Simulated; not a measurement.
# P_Ca in CaO (Fm-3m), charge +1

Aim: the structure, spin and electronic states of P_Ca in CaO (Fm-3m) with charge +1. The model is a cell of 54 host atoms with 1 Ca taken out and 1 P put in.

Main program and level: unnamed code; plane-wave PAW DFT, r2SCAN; relaxation and single points of a defect supercell at fixed charge in a uniform background.

## Step 1: The starting structure

The cell holds 54 atoms: 26 Ca, 27 O and 1 P. Its edges and angles: a = 10.173 Å, b = 10.173 Å, c = 10.173 Å, α = 60.0°, β = 60.0°, γ = 60.0°. It derives from CaO (space group Fm-3m). Nearest the centre at fractional (0.667, 0.667, 0.333): P51 at 0.00 Å, O28 at 2.40 Å, O44 at 2.40 Å, O32 at 2.40 Å, O34 at 2.40 Å, O46 at 2.40 Å, O50 at 2.40 Å, Ca21 at 3.39 Å. The cell carries charge +1.

Screening for the image-charge correction: ε∞ = 3.85, ε0 = 16.67, computed on the host (DFPT, PBEsol, on the r2SCAN cell), and a cell off the functional's own equilibrium shifts the ionic part.

The cell's shortest repeat is 10.2 Å.

## Step 2: Relaxing the atoms, r2SCAN

Each atom starts 0.05 Å or so off its site in a random direction: a symmetric start keeps its symmetry, and would miss off-centre moves and Jahn–Teller distortions. Forces are taken at one point at (¼, ¼, ¼). The cell holds 1 electron fewer than the neutral one, with a uniform background that keeps it neutral on the whole.

File qp1.relax/input.yaml:

```yaml
crystal:
  lattice:
    - [0.0, 7.19307716, 7.19307716]
    - [7.19307716, 0.0, 7.19307716]
    - [7.19307716, 7.19307716, 0.0]
  atoms:
    - { symbol: Ca, position: [0.0, 0.0, 0.0] }
    - { symbol: O, position: [0.16666667, 0.16666667, 0.16666667] }
    - { symbol: Ca, position: [0.0, 0.0, 0.33333333] }
    - { symbol: O, position: [0.16666667, 0.16666667, 0.5] }
    - { symbol: Ca, position: [0.0, 0.0, 0.66666667] }
    - { symbol: O, position: [0.16666667, 0.16666667, 0.83333333] }
    - { symbol: Ca, position: [0.0, 0.33333333, 0.0] }
    - { symbol: O, position: [0.16666667, 0.5, 0.16666667] }
    - { symbol: Ca, position: [0.0, 0.33333333, 0.33333333] }
    - { symbol: O, position: [0.16666667, 0.5, 0.5] }
    - { symbol: Ca, position: [0.0, 0.33333333, 0.66666667] }
    - { symbol: O, position: [0.16666667, 0.5, 0.83333333] }
    - { symbol: Ca, position: [0.0, 0.66666667, 0.0] }
    - { symbol: O, position: [0.16666667, 0.83333333, 0.16666667] }
    - { symbol: Ca, position: [0.0, 0.66666667, 0.33333333] }
    - { symbol: O, position: [0.16666667, 0.83333333, 0.5] }
    - { symbol: Ca, position: [0.0, 0.66666667, 0.66666667] }
    - { symbol: O, position: [0.16666667, 0.83333333, 0.83333333] }
    - { symbol: Ca, position: [0.33333333, 0.0, 0.0] }
    - { symbol: O, position: [0.5, 0.16666667, 0.16666667] }
    - { symbol: Ca, position: [0.33333333, 0.0, 0.33333333] }
    - { symbol: O, position: [0.5, 0.16666667, 0.5] }
    - { symbol: Ca, position: [0.33333333, 0.0, 0.66666667] }
    - { symbol: O, position: [0.5, 0.16666667, 0.83333333] }
    - { symbol: Ca, position: [0.33333333, 0.33333333, 0.0] }
    - { symbol: O, position: [0.5, 0.5, 0.16666667] }
    - { symbol: Ca, position: [0.33333333, 0.33333333, 0.33333333] }
    - { symbol: O, position: [0.5, 0.5, 0.5] }
    - { symbol: Ca, position: [0.33333333, 0.33333333, 0.66666667] }
    - { symbol: O, position: [0.5, 0.5, 0.83333333] }
    - { symbol: Ca, position: [0.33333333, 0.66666667, 0.0] }
    - { symbol: O, position: [0.5, 0.83333333, 0.16666667] }
    - { symbol: Ca, position: [0.33333333, 0.66666667, 0.33333333] }
    - { symbol: O, position: [0.5, 0.83333333, 0.5] }
    - { symbol: Ca, position: [0.33333333, 0.66666667, 0.66666667] }
    - { symbol: O, position: [0.5, 0.83333333, 0.83333333] }
    - { symbol: Ca, position: [0.66666667, 0.0, 0.0] }
    - { symbol: O, position: [0.83333333, 0.16666667, 0.16666667] }
    - { symbol: Ca, position: [0.66666667, 0.0, 0.33333333] }
    - { symbol: O, position: [0.83333333, 0.16666667, 0.5] }
    - { symbol: Ca, position: [0.66666667, 0.0, 0.66666667] }
    - { symbol: O, position: [0.83333333, 0.16666667, 0.83333333] }
    - { symbol: Ca, position: [0.66666667, 0.33333333, 0.0] }
    - { symbol: O, position: [0.83333333, 0.5, 0.16666667] }
    - { symbol: Ca, position: [0.66666667, 0.33333333, 0.33333333] }
    - { symbol: O, position: [0.83333333, 0.5, 0.5] }
    - { symbol: Ca, position: [0.66666667, 0.33333333, 0.66666667] }
    - { symbol: O, position: [0.83333333, 0.5, 0.83333333] }
    - { symbol: Ca, position: [0.66666667, 0.66666667, 0.0] }
    - { symbol: O, position: [0.83333333, 0.83333333, 0.16666667] }
    - { symbol: P, position: [0.66666667, 0.66666667, 0.33333333] }
    - { symbol: O, position: [0.83333333, 0.83333333, 0.5] }
    - { symbol: Ca, position: [0.66666667, 0.66666667, 0.66666667] }
    - { symbol: O, position: [0.83333333, 0.83333333, 0.83333333] }
  host:
    repeats: [3, 3, 3]
    atoms:
      - { symbol: Ca, position: [0.0, 0.0, 0.0] }
      - { symbol: O, position: [0.5, 0.5, 0.5] }
total_charge: 1
basis:
  ecutwfc: 500
  xc_grid: 2
hamiltonian:
  xc: r2scan
  pseudopotentials: { kind: paw, paw: { folder: soft_1 } }
kpoints:
  mp_grid: { grid: [1, 1, 1], shift: [0.25, 0.25, 0.25] }
scf:
  occupations: { method: fixed }
  max_iter: 100
output:
  forces: true
  charged_corrections:
    epsilon: 3.85
    static_epsilon: 16.67
    defect_position: [0.666667, 0.666667, 0.333333]
relax:
  f_tol: 0.02
  max_steps: 80
  random_displacement: { amplitude: 0.05, seed: 7104 }
checkpoint:
  write: "../qp1.relax.run"
  compress: false
  write_wavefunctions: true
  write_every: 100000
```

Command:

```sh
> dft run input.yaml --threads 4 --pin off --max-ram 15073MiB --backend cpu --events-out ev --progress --plain --runs-dir out
```

Numbers of over 12 decimals in the logs are rounded to 6 here.

The program printed:

```text
[... repeated set-up lines and file paths are left out, and long positions are rounded to six places ...]
Engine: dft, aarch64-unknown-linux-gnu
Pseudopotentials: kind: paw
Pseudopotential: Ca, paw, valence charge 10, recommended cutoff 500 eV (meta_gga), soft_1/Ca.paw
Pseudopotential: O, paw, valence charge 6, recommended cutoff 500 eV (meta_gga), soft_1/O.paw
Pseudopotential: P, paw, valence charge 5, recommended cutoff 500 eV (meta_gga), soft_1/P.paw
Functional definition: r2SCAN
  parameter k0 = 0.174
  parameter k1 = 0.065
  parameter a1 = 4.9479
  exchange = r2scan_x(k0 = k0, k1 = k1, a1 = a1)
  correlation = r2scan_c
Crystal: 54 atoms, lattice volume = 744.345 Å³
Basis set: ecut = 500 eV, 18883 PW (Γ), exchange–correlation on 150×150×150 points (8 copies of the dense FFT grid, shifted against one another)
Bands: 267, of which v1, the nominal top of the filled ones, is band 213 counted from 1 (212 counted from 0)
Symmetry: 1 space group operations
k-points: 1
Non-local potential: Ca, projectors of the file, l = 0: 3, l = 1: 2, l = 2: 2
Non-local potential: O, projectors of the file, l = 0: 2, l = 1: 2, l = 2: 1
Non-local potential: P, projectors of the file, l = 0: 2, l = 1: 2, l = 2: 1
PAW form: soft (Blöchl's): semilocal exchange-correlation on the pseudo side does not see the compensation charge
PAW frozen core: Ca, regenerated for the run's functional (the file was generated under x = pbe(κ = 0.804, μ = 0.219515), c = pbe(β = 0.066725))
PAW frozen core: O, regenerated for the run's functional (the file was generated under x = pbe(κ = 0.804, μ = 0.219515), c = pbe(β = 0.066725))
PAW frozen core: P, regenerated for the run's functional (the file was generated under x = pbe(κ = 0.804, μ = 0.219515), c = pbe(β = 0.066725))
PAW one-centre angular grid: Ca, 302 points (default); XC on 160 Gauss nodes
PAW one-centre angular grid: O, 302 points (default); XC on 160 Gauss nodes
PAW one-centre angular grid: P, 302 points (default); XC on 160 Gauss nodes
Initial density: superposition of atomic densities (chi_scale 0.1, normalization cell, long waves kept (reshape's long-wave potential 0.26 eV rms))
Initial wavefunctions: pseudopotential atomic-orbital guess
Functional: x = r2scan, c = r2scan; τ floored in thin density (d = 2e-4 eV/Å³)
SCF iter   1: F=—  HF=-63593.289102 eV  |F-HF|=—  |Δ(HF+E_count)|=         —  Δρ=8.84e-2  dr2=8.17e1  dr2_τ=1.45e0  ethr=3.10e-3  ⟨swp⟩=5.0  Hψ=818  notcnv=0  defer=54
preconditioner: auto → Resta (q_TF=auto, 2.486 Å⁻¹)  ε∞=3.1  [insulator: Δε(μ)=1.459 eV  Ē_g=18.217 eV  n_scr=180 (ndim 8)  ℏωp=26.3 eV  f_vac=0.000  ε∞_Penn≈3.1]
SCF iter   2: F=—  HF=-63579.697115 eV  |F-HF|=—  |Δ(HF+E_count)|=    1.36e1  Δρ=3.78e-2  dr2=1.43e1  dr2_τ=1.56e0  ethr=3.10e-3  ⟨swp⟩=5.0  Hψ=526  notcnv=0  defer=53
SCF iter   3: F=—  HF=-63578.640136 eV  |F-HF|=—  |Δ(HF+E_count)|=    1.06e0  Δρ=1.95e-2  dr2=2.45e0  dr2_τ=3.22e-1  ethr=3.10e-3  ⟨swp⟩=3.0  Hψ=409  notcnv=0  defer=52
SCF iter   4: F=—  HF=-63579.145352 eV  |F-HF|=—  |Δ(HF+E_count)|=   5.05e-1  Δρ=8.19e-3  dr2=4.28e-1  dr2_τ=3.68e-2  ethr=5.76e-4  ⟨swp⟩=4.0  Hψ=390  notcnv=0  defer=50
SCF iter   5: F=—  HF=-63579.258294 eV  |F-HF|=—  |Δ(HF+E_count)|=   1.13e-1  Δρ=4.05e-3  dr2=1.15e-1  dr2_τ=1.42e-2  ethr=1.01e-4  ⟨swp⟩=3.0  Hψ=398  notcnv=0  defer=52
SCF iter   6: F=—  HF=-63579.243586 eV  |F-HF|=—  |Δ(HF+E_count)|=   1.47e-2  Δρ=1.19e-3  dr2=8.85e-3  dr2_τ=1.05e-3  ethr=2.71e-5  ⟨swp⟩=3.0  Hψ=334  notcnv=0  defer=52
SCF iter   7: F=—  HF=-63579.246073 eV  |F-HF|=—  |Δ(HF+E_count)|=   2.49e-3  Δρ=5.38e-4  dr2=1.76e-3  dr2_τ=2.25e-4  ethr=2.08e-6  ⟨swp⟩=3.0  Hψ=380  notcnv=0  defer=52
SCF iter   8: F=—  HF=-63579.246267 eV  |F-HF|=—  |Δ(HF+E_count)|=   1.94e-4  Δρ=1.61e-4  dr2=1.01e-4  dr2_τ=2.14e-5  ethr=4.14e-7  ⟨swp⟩=2.0  Hψ=332  notcnv=0  defer=52
SCF iter   9: F=-63579.246327 eV  HF=-63579.246325 eV  |F-HF|=1.68e-6  |Δ(HF+E_count)|=   5.80e-5  Δρ=3.68e-5  dr2=5.93e-6  dr2_τ=8.58e-7  ethr=2.35e-9  ⟨swp⟩=3.0  Hψ=1027  notcnv=0
SCF 1 converged in 9 iterations: F = -63579.246327 eV  dr2 = 5.93e-6
  greatest PAW one-centre occupation: 0.995 electrons in one spin orbital (limit 2), on the Ca atom at site 14 (counted from 0), in its partial waves of l = 0
relax step   1: F+E_penalty+E_count = -63579.24632663 eV  Δ(F+E_penalty+E_count) = +0.000e0 eV  max|allowed force component| = 1.474e0 eV/Å  Δτ_max = 0.0000 Å  (9 SCF iters, dr2 threshold 1.00e-5 eV, accepted)
[... the SCF cycles and remarks between the steps are left out from here to the last step ...]
relax step   2: F+E_penalty+E_count = -63579.70598534 eV  Δ(F+E_penalty+E_count) = -4.597e-1 eV  max|allowed force component| = 9.860e-1 eV/Å  Δτ_max = 0.1944 Å  (7 SCF iters, dr2 threshold 1.00e-4 eV, accepted)
relax step   3: F+E_penalty+E_count = -63580.23937815 eV  Δ(F+E_penalty+E_count) = -5.334e-1 eV  max|allowed force component| = 3.605e-1 eV/Å  Δτ_max = 0.0703 Å  (6 SCF iters, dr2 threshold 6.08e-5 eV, accepted)
relax step   4: F+E_penalty+E_count = -63580.32154793 eV  Δ(F+E_penalty+E_count) = -8.217e-2 eV  max|allowed force component| = 4.840e-1 eV/Å  Δτ_max = 0.0370 Å  (6 SCF iters, dr2 threshold 1.74e-5 eV, accepted)
relax step   5: F+E_penalty+E_count = -63580.62614634 eV  Δ(F+E_penalty+E_count) = -3.046e-1 eV  max|allowed force component| = 1.199e0 eV/Å  Δτ_max = 0.1921 Å  (7 SCF iters, dr2 threshold 3.13e-5 eV, accepted)
relax step   6: F+E_penalty+E_count = -63580.37354415 eV  Δ(F+E_penalty+E_count) = +2.526e-1 eV  max|allowed force component| = 7.985e0 eV/Å  Δτ_max = 0.1904 Å  (7 SCF iters, dr2 threshold 1.00e-4 eV, rejected (line search))
relax step   7: F+E_penalty+E_count = -63581.10895421 eV  Δ(F+E_penalty+E_count) = -4.828e-1 eV  max|allowed force component| = 1.042e0 eV/Å  Δτ_max = 0.0928 Å  (9 SCF iters, accepted)
relax step   8: F+E_penalty+E_count = -63581.66602058 eV  Δ(F+E_penalty+E_count) = -5.571e-1 eV  max|allowed force component| = 9.946e-1 eV/Å  Δτ_max = 0.0976 Å  (6 SCF iters, dr2 threshold 1.00e-4 eV, accepted)
relax step   9: F+E_penalty+E_count = -63582.23684506 eV  Δ(F+E_penalty+E_count) = -5.708e-1 eV  max|allowed force component| = 6.638e-1 eV/Å  Δτ_max = 0.1500 Å  (6 SCF iters, dr2 threshold 1.00e-4 eV, accepted)
relax step  10: F+E_penalty+E_count = -63582.46254791 eV  Δ(F+E_penalty+E_count) = -2.257e-1 eV  max|allowed force component| = 1.343e-1 eV/Å  Δτ_max = 0.1252 Å  (6 SCF iters, dr2 threshold 1.00e-4 eV, accepted)
relax step  11: F+E_penalty+E_count = -63582.43446367 eV  Δ(F+E_penalty+E_count) = +2.808e-2 eV  max|allowed force component| = 3.953e-1 eV/Å  Δτ_max = 0.0530 Å  (7 SCF iters, dr2 threshold 1.13e-6 eV, rejected (line search))
relax step  12: F+E_penalty+E_count = -63582.46425523 eV  Δ(F+E_penalty+E_count) = -1.707e-3 eV  max|allowed force component| = 2.052e-2 eV/Å  Δτ_max = 0.0083 Å  (8 SCF iters, accepted)
relax step  13: F+E_penalty+E_count = -63582.46440968 eV  Δ(F+E_penalty+E_count) = -1.544e-4 eV  max|allowed force component| = 2.564e-2 eV/Å  Δτ_max = 0.0044 Å  (6 SCF iters, accepted)
SCF iter   1: F=—  HF=-63582.462992 eV  |F-HF|=—  |Δ(HF+E_count)|=         —  Δρ=1.50e-4  dr2=1.60e-4  dr2_τ=1.39e-3  ethr=3.48e-7  ⟨swp⟩=5.0  Hψ=552  notcnv=0  defer=52
SCF iter   2: F=—  HF=-63582.463231 eV  |F-HF|=—  |Δ(HF+E_count)|=   2.39e-4  Δρ=6.63e-5  dr2=2.71e-5  dr2_τ=3.99e-6  ethr=3.75e-8  ⟨swp⟩=2.0  Hψ=491  notcnv=0  defer=52
SCF iter   3: F=—  HF=-63582.464656 eV  |F-HF|=—  |Δ(HF+E_count)|=   1.43e-3  Δρ=3.08e-5  dr2=5.81e-6  dr2_τ=9.76e-7  ethr=6.36e-9  ⟨swp⟩=3.0  Hψ=406  notcnv=0  defer=52
SCF iter   4: F=—  HF=-63582.464656 eV  |F-HF|=—  |Δ(HF+E_count)|=   2.79e-7  Δρ=8.70e-6  dr2=3.27e-7  dr2_τ=5.46e-8  ethr=1.36e-9  ⟨swp⟩=3.0  Hψ=332  notcnv=0  defer=52
SCF iter   5: F=-63582.464656 eV  HF=-63582.464656 eV  |F-HF|=2.72e-8  |Δ(HF+E_count)|=   1.87e-7  Δρ=2.71e-6  dr2=4.86e-8  dr2_τ=8.09e-9  ethr=2.35e-11  ⟨swp⟩=5.0  Hψ=780  notcnv=0
SCF 14 converged in 5 iterations: F = -63582.464656 eV  dr2 = 4.86e-8
relax step  14: F+E_penalty+E_count = -63582.46465623 eV  Δ(F+E_penalty+E_count) = -2.466e-4 eV  max|allowed force component| = 2.478e-3 eV/Å  Δτ_max = 0.0018 Å  (5 SCF iters, accepted)
NSCF: frozen V_eff on 1 k-points
the band table was solved once a step of the walk had ended and its energy, with any forces and stress, was formed, with the checks that follow a solve (1223 applications of the Hamiltonian). They found nothing against the state; [...]
iter 1 solved again at ethr=1.15e-11 eV; its pass at ethr=3.10e-3 eV (dr2=4.89e-8 eV) is discarded
SCF iter   1: F=—  HF=-63582.464656 eV  |F-HF|=—  |Δ(HF+E_count)|=         —  Δρ=2.71e-6  dr2=4.87e-8  dr2_τ=8.09e-9  ethr=1.15e-11  ⟨swp⟩=1.0  Hψ=745  notcnv=0
SCF iter   2: F=-63582.464656 eV  HF=-63582.464656 eV  |F-HF|=1.38e-10  |Δ(HF+E_count)|=   3.28e-9  Δρ=1.04e-6  dr2=7.06e-9  dr2_τ=1.45e-9  ethr=1.14e-11  ⟨swp⟩=4.0  Hψ=608  notcnv=0
SCF 15 converged in 2 iterations: F = -63582.464656 eV  dr2 = 7.06e-9
NSCF: frozen V_eff on 1 k-points
the band table was solved once a step of the walk had ended and its energy, with any forces and stress, was formed, with the checks that follow a solve (877 applications of the Hamiltonian). They found nothing against the state; [...]
SCF converged after 2 iterations
Free energy (F): -63582.464656 eV
Harris-Foulkes:  -63582.464656 eV  (|F-HF|=1.38e-10)
Internal energy: -63582.464656 eV  (E = F + TS)
E sigma→0 (E₀):  -63582.464656 eV
Fermi energy:    8.635013 eV
--- Per-component energies (eV) ---
  E_band       = -2980.065464
  E_kinetic    = 11329.635422
  E_local      = -23952.390722  (includes V_loc(G=0)·N_el)
  E_nonlocal   = 3754.641808
  E_hartree    = 8011.354149
  E_xc         = -5336.883866
  E_vxc        = -7570.542333  (∫ρ·V_xc dr)
  E_paw        = -27660.664916  (= ΣΔE_a)
  E_vpaw       = -3029.409375  (= ΣTr[D̂ρ^β])
  E_aug_tail   = 0.007228  (compensation charges beyond the density's cutoff)
  E_vtau       = 465.285299  (kinetic-family band-sum trace: ∫τ·v_τ [+ j·A + Jᵃ·Aᵃ] dr)
  E_ewald      = -29721.473203
  E_core_change = -6.690557  (= ΣΔE_core)
  E_smearing   = -0.000000  (= −TS)
  E_closure    = 0.000000  (closes the sum)
  E_deformation_potential = 19.063203  (in the stress; not in F)
  Σ components = -63582.464656   (vs F -63582.464656, Δ=0.00e0)
--- Forces (eV/Å), atoms counted from 1 ---
  atom   1  Ca    -0.00065534    -0.00068722     0.00112612
  atom   2  O     -0.00105935    -0.00073568     0.00018388
  [... 25 atoms left out ...]
  atom  28  O     -0.00068713    -0.00074561    -0.00083848
  [... 3 atoms left out ...]
  atom  32  O     -0.00071012    -0.00209914    -0.00020312
  atom  33  Ca     0.00011533    -0.00026611    -0.00054912
  atom  34  O      0.00050817     0.00005815     0.00033594
  atom  35  Ca    -0.00006953    -0.00109874     0.00046718
  [... 8 atoms left out ...]
  atom  44  O     -0.00164713    -0.00061126    -0.00053604
  atom  45  Ca     0.00022578    -0.00005479     0.00012690
  atom  46  O      0.00006096     0.00097498     0.00072855
  [... 3 atoms left out ...]
  atom  50  O     -0.00040559    -0.00051346     0.00240069
  atom  51  P      0.00091161     0.00197682    -0.00158274
  [... 3 atoms left out ...]
  max |Σ_I F_I| component: 1.84e-2 eV/Å
--- Charged-cell corrections in eV (Makov–Payne, q = +1.000 e, ε = 16.670) ---
  F (periodic)     = -63582.464656  (uncorrected; the corrections below are reported, never added to it)
  E_corr1          = +0.137647  (monopole, q²α_M/2εL)
  F Makov-Payne    = -63582.327009  (F + E_corr1; no measured alignment; for a localised charge, not one spread in a band: unchecked)
  no potential alignment in this run, which stands beside a crystal: run the host's input off dft write-host-input, and read the two finished runs by dft place-levels (neither reads a slab, a wire or a sheet, whose cell leaves a vacuum)
--- Band table (eV) ---
  k-point 0: bands = ["-31.9319", "-31.8992", "-31.8960", "-31.6956", [... 259 left out ...] "15.6903", "15.7370", "15.7760", "15.7981"]
--- Relaxed structure (14 steps of the walk, 12 accepted, 0 SCFs on fresh bases) ---
  F+E_penalty+E_count = -63582.46465623 eV   max|allowed force component| = 2.478e-3 eV/Å
  atoms:
    - { symbol: Ca, position: [0.002220, 0.002239, -0.000245] }
    - { symbol: O, position: [0.166337, 0.166370, 0.167837] }
    [... 25 atoms left out ...]
    - { symbol: O, position: [0.483006, 0.483020, 0.514819] }
    [... 3 atoms left out ...]
    - { symbol: O, position: [0.547217, 0.803364, 0.179271] }
    - { symbol: Ca, position: [0.334735, 0.656704, 0.341423] }
    - { symbol: O, position: [0.482686, 0.852157, 0.514662] }
    - { symbol: Ca, position: [0.344504, 0.666731, 0.654645] }
    [... 8 atoms left out ...]
    - { symbol: O, position: [0.803337, 0.547249, 0.179268] }
    - { symbol: Ca, position: [0.656685, 0.334744, 0.341425] }
    - { symbol: O, position: [0.852122, 0.482707, 0.514665] }
    [... 3 atoms left out ...]
    - { symbol: O, position: [0.803339, 0.803365, 0.178751] }
    - { symbol: P, position: [0.687140, 0.687175, 0.271559] }
    [... 3 atoms left out ...]
```

Wall time 4.1 min (4 threads of Arm Neoverse V1, shared host); peak memory 1.9 GiB.

Relaxation path:

```
step  energy less that of the first step (eV)  largest force component (eV/Å)
   1                                   0.0000                          1.4736
   2                                  -0.4597                          0.9860
   3                                  -0.9931                          0.3605
   4                                  -1.0752                          0.4840
   5                                  -1.3798                          1.1994
   6                                  -1.1272                          7.9853
   7                                  -1.8626                          1.0423
   8                                  -2.4197                          0.9946
   9                                  -2.9905                          0.6638
  10                                  -3.2162                          0.1343
  11                                  -3.1881                          0.3953
  12                                  -3.2179                          0.0205
  13                                  -3.2181                          0.0256
  14                                  -3.2183                          0.0025
```

Relaxation steps 6, 11 were tried and not accepted.

The atoms that moved most (Å, from the sites as typed, ahead of the random displacement, the mean shift of all atoms taken out):

```
atom      dx      dy      dz  length
 P51  -0.297  -0.297   0.300   0.516
 O44   0.430  -0.125   0.129   0.466
 O32  -0.125   0.430   0.129   0.466
 O50  -0.129  -0.129  -0.426   0.464
 O34   0.241  -0.019   0.016   0.242
 O46  -0.019   0.241   0.016   0.242
 O28  -0.016  -0.016  -0.239   0.240
Ca49  -0.096  -0.096   0.022   0.138
```

The largest force component ends at 0.0025 eV/Å, within the tolerance of 0.02 eV/Å. The energy fell by 3.22 eV, counted from the randomly displaced start.

Neighbours of P51 at the end:

```
atom  distance (Å)
 O32         1.688
 O44         1.688
 O50         1.688
 O34         2.962
 O46         2.962
 O28         2.964
Ca37         3.116
Ca13         3.116
Ca49         3.119
```

Among the atoms that came to bonding distance: O32–P51 1.69 Å (from 2.40); O44–P51 1.69 Å (from 2.40); O50–P51 1.69 Å (from 2.40).

(Part 1 of 2 ends here.)

[Logs are printed without paths, hosts, clocks, repeated set-up lines and the standing remarks that a program may print on its own settings, such as how far it seeks lower states.]

[Hosts, paths, dates, database ids (printed as entryN), source tags and the programs' standing remarks are cut or masked in the printed files.]

[A defect's name tells the site on which it was built; relaxed atoms can leave that site.]

[For some hosts the program warned that the k-mesh of the response run may be too coarse for force constants and the static dielectric constant; such warnings are not shown here.]
